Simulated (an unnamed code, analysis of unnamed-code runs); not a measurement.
# MgO (Fm-3m):V_O (F centre), energy along the line between two charge states (+1/0), part 2 of 2

How strongly does a change of charge at V_O (F centre) couple to the lattice of MgO (Fm-3m)? We take a cell of 64 host atoms with 1 O taken out, with the states relaxed beforehand.

unnamed code; plane-wave PAW DFT, LDA; two charge states of a defect supercell on the line between their minima, with what follows for optical transitions and capture.

So far. Step 3 (Points between and beyond the minima): On a common scale the upper curve is charge +1 with an electron at the conduction bottom, so its minimum is set 2.64 eV (gap less level) over that of charge 0. Step 4 (Configuration-coordinate diagram): ΔQ = 1.030 amu½ Å, ΔR = 0.220 Å, so the mode's mass is 21.9 amu.

**6. Orbitals for the electron–phonon coupling**

Level of this step: plane-wave DFT on norm-conserving files, LDA; tight single point of a defect supercell with an export of orbitals (unnamed code).

The coupling needs overlaps of orbitals at neighbouring structures, which the program takes from norm-conserving runs with a tight threshold. They are made at the minimum of charge 0, the less charged state, and at four steps along the line, two short and two twice as long. The cutoff is set under the files' recommended 1143 eV to save time; its effect on the coupling is not tested here.

The input cc1.nc0/input.yaml has the atoms of cc1.q0.l0/input.yaml; these sections differ:

```yaml
crystal:
  symmetry: { detect: false }
basis:
  xc_grid: 2
  ecutwfc: 820
hamiltonian:
  xc: lda
  pseudopotentials: { kind: nc }
scf:
  occupations: { method: fermi_dirac, width: 0.01 }
  max_iter: 120
  lower_state_search: "off"
  n_extra_bands: 81
  convergence: { dr2_threshold: "1.0e-12 eV" }
output:
  orbitals: { bands: [v30, c30], seedname: "../cc1.nc0" }
  eigenstates: { localisation: true }
checkpoint:
  write: "../cc1.nc0.run"
  compress: false
  write_wavefunctions: true
  write_every: 100000
```

Left out against it: crystal.host.

Launch:

```
dft run input.yaml --threads 4 --pin off --max-ram 7536MiB --backend cpu --events-out ev --progress --plain --runs-dir out
```

Numbers of over 12 decimals in the logs are rounded to 6 here.

Output:

```text
[...]
Warning: basis.ecutwfc = 820 eV is below the records' recommended 1142.878222 eV, and the density's cutoff is lower with it unless basis.ecutrho_ratio is high enough to keep the records' density cutoff: compare with a run at a higher cutoff
[...]
Crystal: 63 atoms, lattice volume = 575.587 Å³
Basis set: ecut = 820 eV, 30839 PW (Γ), exchange–correlation on 160×160×160 points (8 copies of the dense FFT grid, shifted against one another)
Bands: 334, of which v1, the nominal top of the filled ones, is band 253 counted from 1 (252 counted from 0)
Symmetry: 1 space group operations
k-points: 1
[...]
SCF iter   1: F=—  HF=-65642.910534 eV  |F-HF|=—  |Δ(HF+E_count)|=         —  Δρ=9.01e-2  dr2=2.13e1  ethr=3.10e-3  ⟨swp⟩=6.0  Hψ=1313  notcnv=0  defer=8
[...]
SCF iter  14: F=-65633.145472 eV  HF=-65633.145472 eV  |F-HF|=1.46e-11  |Δ(HF+E_count)|=  5.82e-11  Δρ=6.44e-9  dr2=1.43e-13  ethr=1.00e-12  ⟨swp⟩=3.0  Hψ=587  notcnv=0
Converged-ψ floor refinement (derivative, response, wavefunction or occupation consumer): ⟨swp⟩=7.0  Hψ=1039  notcnv=0
SCF 1 converged in 14 iterations: F = -65633.145472 eV  dr2 = 1.43e-13
SCF converged after 14 iterations
Free energy (F): -65633.145472 eV
[...]
Internal energy: -65633.145472 eV  (E = F + TS)
E sigma→0 (E₀):  -65633.145472 eV
Fermi energy:    12.041546 eV
[...]
--- Band table (eV) ---
[...]
```

It took 9.4 s on 4 threads of Intel Xeon Platinum 8488C (Sapphire Rapids), shared host; peak memory 1.5 GiB.

Levels next to the filling edge (bands from 0):

```tsv
spin	band	energy (eV)	occupation	spread over (atoms)
both	247	7.371	2.00	15.5
both	248	7.371	2.00	15.5
both	249	8.003	2.00	33.7
both	250	8.003	2.00	33.6
both	251	8.003	2.00	33.7
both	252	10.514	2.00	13.4
both	253	13.569	0.00	61.7
both	254	15.073	0.00	16.4
both	255	15.073	0.00	15.6
both	256	15.073	0.00	16.5
both	257	16.095	0.00	58.6
```

The displaced runs:

```tsv
Q (amu½ Å)	outcome	energy less the first (meV)	time
-0.2765	converged	34.84	8.7 s
-0.1382	converged	9.08	7.9 s
0.1382	converged	7.40	7.9 s
0.2765	converged	31.06	8.9 s
```

**7. The coupling**

The slope of the matrix element between the defect level and the band-edge states, along the line, is the coupling that drives capture.

cc1.yaml reads:

```yaml
reference: cc1.nc0.orbitals
displaced: [cc1.nc1.orbitals, cc1.nc2.orbitals, cc1.nc3.orbitals, cc1.nc4.orbitals]
states: [v8, c8]
```

Launch:

```
dft overlap-orbitals cc1.yaml
```

Output:

```text
5 exports of 60 bands, 1 k-points, 1 spin channels
  cc1.nc1.orbitals: displacement 0.0591 Å, of one atom 0.0200 Å at most, of the centre of mass 0.0000 Å (removed); Q -0.27649 amu^1/2 Å
[...]
electron–phonon couplings W at the reference, in eV/(amu^1/2 Å), by a polynomial of degree 3 in Q (geometries fitted: 4); the fit error is an estimate, the difference from a quadratic fit; collinearity error 2.4e-8
k-point 0 (0.0000, 0.0000, 0.0000)
  state  energy (eV)  occupation  completeness       dE/dQ
  v10         7.3704      2.0000      0.997248    -0.16056
  v9          7.3704      2.0000      0.997248    -0.16055
  v8          7.3704      2.0000      0.997248    -0.16054
  v7          7.3713      2.0000      0.999947    -0.11634
  v6          7.3713      2.0000      0.999947    -0.11633
  v5          7.3713      2.0000      0.999947    -0.11630
  v4          8.0026      2.0000      0.999159    -0.06403
  v3          8.0026      2.0000      0.999159    -0.06402
  v2          8.0026      2.0000      0.999159    -0.06402
  v1         10.5143      2.0000      0.999340     0.88138
  c1         13.5688      0.0000      0.999827     0.00066
  c2         15.0732      0.0000      0.999223     0.70452
  c3         15.0733      0.0000      0.999223     0.70456
  c4         15.0733      0.0000      0.999223     0.70468
  c5         16.0954      0.0000      0.999601    -0.01888
  c6         16.0954      0.0000      0.999601    -0.01888
  c7         16.0954      0.0000      0.999601    -0.01887
  c8         16.1839      0.0000      0.999769    -0.08006
  pair         difference (eV)         |W| |W corrected|   fit error   |W| (eV per Å of the norm)  derivative coupling of corrected W (1/(amu^1/2 Å))
  v1 c1                 3.0546    0.285780      0.292124    0.000492                     1.336481             0.095635
  c1 c8                 2.6151    0.052707      0.057361    0.000047                     0.246491             0.021935
[...]
v8 v4                 0.6322    0.010696      0.010696    0.000709                     0.050022             0.016918
[...]
largest fit error between levels: 0.000709 eV/(amu^1/2 Å)
written to cc1.orbital_overlaps
```

The job ended after 0.12 s (4 threads).

W = d⟨defect|H|band⟩/dQ in eV amu⁻½ Å⁻¹, root mean square over the states named: the first spread-out states under and over the defect level, with partners within 0.06 eV, five at most; they need not be the host's band edges:

```tsv
carrier	spin	defect level	edge states	|W|	|W| with the projectors' correction	fit error	slope of the defect level (same unit)
hole	both	v1	v2 v3 v4	1.6e-5	1.5e-5	1.9e-8	0.881
electron	both	v1	c1	0.286	0.292	4.9e-4	0.881
```

**8. Masses of the carriers**

A charged centre draws or repels the carrier, by a factor that depends on its mass.

masses/input.yaml reads:

```yaml
crystal:
  lattice:
    - [0.0, 2.0795860331, 2.0795860331]
    - [2.0795860331, 0.0, 2.0795860331]
    - [2.0795860331, 2.0795860331, 0.0]
  atoms:
    - { symbol: Mg, position: [0.0, 0.0, 0.0] }
    - { symbol: O, position: [0.5, 0.5, 0.5] }
basis:
  ecutwfc: 420
  xc_grid: 2
hamiltonian:
  xc: lda
kpoints:
  mp_grid: { grid: [11, 11, 11] }
scf:
  occupations: { method: fixed }
  n_extra_bands: 6
  self_checks: high
output:
  eigenstates:
    kpoints:
      - [0.0, 0.0, 0.0]
      - [0.0, 0.00992929, 0.00992929]
      - [0.0, -0.00992929, -0.00992929]
      - [0.00992929, 0.0, 0.00992929]
      - [-0.00992929, 0.0, -0.00992929]
      - [0.00992929, 0.00992929, 0.0]
      - [-0.00992929, -0.00992929, 0.0]
      - [0.0, 0.0, 0.0]
      - [0.0, 0.00992929, 0.00992929]
      - [0.0, -0.00992929, -0.00992929]
      - [0.00992929, 0.0, 0.00992929]
      - [-0.00992929, 0.0, -0.00992929]
      - [0.00992929, 0.00992929, 0.0]
      - [-0.00992929, -0.00992929, 0.0]
checkpoint:
  read: "../edges.run"
```

Launch:

```
dft run input.yaml --threads 4 --pin off --max-ram 7536MiB --backend cpu --events-out ev --progress --plain --runs-dir out
```

Output:

```text
[...]
Crystal: 2 atoms, lattice volume = 17.987 Å³
Basis set: ecut = 420 eV, 339 PW (Γ), exchange–correlation on 40×40×40 points (8 copies of the dense FFT grid, shifted against one another)
Bands: 14, of which v1, the nominal top of the filled ones, is band 8 counted from 1 (7 counted from 0)
Symmetry: 48 space group operations
[...]
k-points: 56 of 1331
[...]
SCF 1 converged in 2 iterations: F = -2460.065609 eV  dr2 = 7.25e-11
[...]
NSCF: frozen V_eff on 14 k-points
SCF converged after 2 iterations
Free energy (F): -2460.065609 eV
[...]
Internal energy: -2460.065609 eV  (E = F + TS)
E sigma→0 (E₀):  -2460.065609 eV
Fermi energy:    8.240678 eV
[...]
--- Band table (eV; the first three rows and the last of 56) ---
[...]
[... further k-points left out ...]
```

The job ended after 0.31 s (4 threads; peak memory 0.31 GiB).

Second differences of the edge levels at 0.03 Å⁻¹, averaged as inverse masses over directions and degenerate bands, give 0.36 mₑ for electrons and 0.86 mₑ for holes (no spin–orbit coupling). They enter the Sommerfeld factor and the thermal velocity alone.

**9. Capture of an electron, charge +1 to 0**

The curves, the energy released (gap less level) and the coupling give the rate of capture by emission of many phonons. The lines are broadened by 0.8 of the final state's quantum from a parabola through all points (the command fits its own curves, starred points included); the degeneracy counts equivalent final structures from the two point groups; the ions beyond the cell enter as one more mode, at the host's longitudinal optical energy from its linear-response run.

cc1.electron.yaml reads:

```yaml
curves:
  runs:
    initial: [cc1.qp1_M1.lm0.6.run, cc1.qp1_M1.lm0.3.run, cc1.qp1_M1.l0.run, cc1.qp1_M1.l0.33.run, cc1.qp1_M1.l0.67.run, cc1.qp1_M1.l1.run, cc1.qp1_M1.l1.3.run, cc1.qp1_M1.l1.6.run]
    final: [cc1.q0.lm0.6.run, cc1.q0.lm0.3.run, cc1.q0.l0.run, cc1.q0.l0.33.run, cc1.q0.l0.67.run, cc1.q0.l1.run, cc1.q0.l1.3.run, cc1.q0.l1.6.run]
    polar_host:
      electronic_epsilon: 3.25
      static_epsilon: 10.37
      phonon_energy: "88.7 meV"
energy_released: "2.638 eV"
coupling: 0.292
coupling_at: final
degeneracy: 1
carrier:
  effective_mass: 0.362
  charge_ratio: -1
  epsilon: 10.37
temperatures: [77, 200, 250, 300, 400, 500]
broadening: "46.2 meV"
```

Launch:

```
dft capture-carriers cc1.electron.yaml
```

Output:

```text
initial          Q = 1.0296 u^1/2 Å, phonon energy 0.06230 eV, fitted to 0.00060 eV r.m.s.
final            Q = 0.0012 u^1/2 Å, phonon energy 0.05755 eV, fitted to 0.00567 eV r.m.s.
crossing         Q = 5.2167 u^1/2 Å, 8.1383 eV over the initial minimum, past the computed points
off the line     0.0012 u^1/2 Å at the most
beyond the cell  phonon energy 0.08870 eV, Huang–Rhys factor 5.8490, in the rates and not in the crossing
volume           575.59 Å^3
   T (K)   rate (1/s)   Sommerfeld   C (cm^3/s)     σ (cm^2)
    77.0     1.9907e9     1.8627e1   2.1344e-11   2.1703e-18
   200.0     2.3748e9     1.1563e1   1.5806e-11   9.9727e-19
   250.0     2.9893e9     1.0347e1   1.7803e-11   1.0047e-18
   300.0     4.0850e9     9.4505e0   2.2221e-11   1.1447e-18
   400.0     8.8363e9     8.1959e0   4.1685e-11   1.8597e-18
   500.0    2.0462e10     7.3436e0   8.6489e-11   3.4512e-18
note: cc1.qp1_M1.l1.run: stability_check_not_made
```

It took 0.37 s on 4 threads.

The same call with one choice changed, at 300 K:

```tsv
change	C (cm³/s)	ratio to the first
none	2.22e-11	1
the coupling taken at the initial minimum (wrong on purpose)	3.43e-12	0.15
a broadening of 1.2 phonon quanta	2.77e-11	1.2
a broadening of 0.1 phonon quanta (wrong on purpose)	2.02e-11	0.91
```

With curves fitted to degree 4 the command refused:

```text
Error: invalid value for `curves`: the initial curve: the fitted polynomial of degree 4 falls without bound. Take an even degree from 2, another one if this is even, or add points further out
```

**10. Capture of a hole, charge 0 to +1**

The curves, the energy released (the level) and the coupling give the rate of capture by emission of many phonons. The lines are broadened by 0.8 of the final state's quantum from a parabola through all points (the command fits its own curves, starred points included); the degeneracy counts equivalent final structures from the two point groups; the ions beyond the cell enter as one more mode, at the host's longitudinal optical energy from its linear-response run.

cc1.hole.yaml reads:

```yaml
curves:
  runs:
    initial: [cc1.q0.lm0.6.run, cc1.q0.lm0.3.run, cc1.q0.l0.run, cc1.q0.l0.33.run, cc1.q0.l0.67.run, cc1.q0.l1.run, cc1.q0.l1.3.run, cc1.q0.l1.6.run]
    final: [cc1.qp1_M1.lm0.6.run, cc1.qp1_M1.lm0.3.run, cc1.qp1_M1.l0.run, cc1.qp1_M1.l0.33.run, cc1.qp1_M1.l0.67.run, cc1.qp1_M1.l1.run, cc1.qp1_M1.l1.3.run, cc1.qp1_M1.l1.6.run]
    polar_host:
      electronic_epsilon: 3.25
      static_epsilon: 10.37
      phonon_energy: "88.7 meV"
energy_released: "2.385 eV"
coupling: 1.54e-05
coupling_at: initial
degeneracy: 1
carrier:
  effective_mass: 0.856
  charge_ratio: 0
  epsilon: 10.37
temperatures: [200, 250, 300, 400, 600, 700]
broadening: "49.9 meV"
```

Launch:

```
dft capture-carriers cc1.hole.yaml
```

Output:

```text
initial          Q = 1.0284 u^1/2 Å, phonon energy 0.05755 eV, fitted to 0.00567 eV r.m.s.
final            Q = -0.0001 u^1/2 Å, phonon energy 0.06230 eV, fitted to 0.00060 eV r.m.s.
[...]
off the line     0.0012 u^1/2 Å at the most
[...]
volume           575.59 Å^3
   T (K)   rate (1/s)   Sommerfeld   C (cm^3/s)     σ (cm^2)
   200.0     2.1606e2     1.0000e0   1.2436e-19   1.2065e-26
   250.0     2.7927e2     1.0000e0   1.6074e-19   1.3949e-26
   300.0     3.8236e2     1.0000e0   2.2008e-19   1.7434e-26
   400.0     7.6729e2     1.0000e0   4.4164e-19   3.0298e-26
   600.0     2.8202e3     1.0000e0   1.6233e-18   9.0927e-26
   700.0     4.8334e3     1.0000e0   2.7821e-18   1.4428e-25
note: cc1.qp1_M1.l1.run: stability_check_not_made
```

Elapsed: 0.4 s, on 4 threads.

**11. Outcome**

```yaml
level_plus_1_over_0_above_the_valence_top: 2.39 eV
delta_q: 1.03 amu½ Å
relaxation_energy_of_charge_plus_1: 0.49 eV
relaxation_energy_of_charge_0: 0.43 eV
effective_phonon_of_charge_0: 58 meV
huang_rhys_factor_of_charge_0: 7.5
vertical_level_plus_1_to_0: 3.27 eV above the valence top
vertical_level_0_to_plus_1: 1.40 eV above the valence top
coupling_to_the_filled_band_states_v2_v3_v4: 1.5e-5 eV amu⁻½ Å⁻¹
coupling_to_the_empty_band_states_c1: 0.29 eV amu⁻½ Å⁻¹
```

In words: A change of charge +1/0 moves the atoms by ΔQ = 1.03 amu½ Å and the cell's lattice takes up 0.49 eV (charge +1) and 0.43 eV (charge 0). From the lower to the upper state's minimum the largest moves are about 0.07 Å, by 6 Mg atoms, 2.1 Å from the defect's centre. From the cell's curves alone, an electron falling from the conduction bottom emits at 2.20 eV, and lifting it back takes 3.13 eV. For +1 to 0, the corrected one-particle levels (2.42 and 4.15 eV) miss the vertical level from total energies (3.27 eV) by up to 0.88 eV; LDA's curvature in the occupation and the error of the finite-size corrections both go into that miss. For 0 to +1, the corrected one-particle levels (2.43 and 0.43 eV) miss the vertical level from total energies (1.40 eV) by up to 1.03 eV; LDA's curvature in the occupation and the error of the finite-size corrections both go into that miss. With the corrections the emission is 1.75 eV, not 2.20: the difference comes from what the ions beyond the cell would take up later and the corrections and alignments at the two structures. The electron coefficient changes by a factor of 1.2 with a broadening of 1.2 phonon quanta. The electron run with curves fitted to another degree was refused, so that test is open. Capture of an electron releases 2.64 eV; the fitted curves cross only beyond the computed points (the host's polar mode, which takes up energy too, isn't in these curves), and C is 2.2e-11 cm³/s at 300 K: weak for a trap, but above radiative capture (about 1e-13 cm³/s). Along this line the defect level barely couples to the filled band states taken, so the printed hole coefficient (2.2e-19 cm³/s at 300 K) isn't taken as a result: other states of the band, or modes off this line, can couple more. The band states that the cell holds at the zone centre lie 0.54 eV farther apart than the gap, either because an edge doesn't fold onto this point or because the defect and the small cell push them apart; a coupling or rate may be that of a state off the edge. One coordinate stands for all modes. Where the curves cross high up or not at all, a rate falls steeply with the energy released, so the functional's gap error can move it by orders of magnitude. Ions beyond the cell can't answer the change of charge, so relaxation energies and S on the line, which come from uncorrected cell energies, are too small in ionic hosts, in small cells by a factor that can pass two. The runs told in this session's steps took 2 min of wall time together, on 4 threads. Limits: sampling at the zone centre alone can move energies of charged and open-shell states by tenths of an eV or more in cells of this size; the images are only 8.3 Å apart; LDA makes the gap too small and tends to spread out bound carriers.

[Logs are printed without paths, hosts, clocks, repeated set-up lines and the standing remarks that a program may print on its own settings, such as how far it seeks lower states.]

[Hosts, paths, dates, database ids (printed as entryN), source tags and the programs' standing remarks are cut or masked in the printed files.]

[For some hosts the program warned that the k-mesh of the response run may be too coarse for force constants and the static dielectric constant; such warnings are not shown here.]
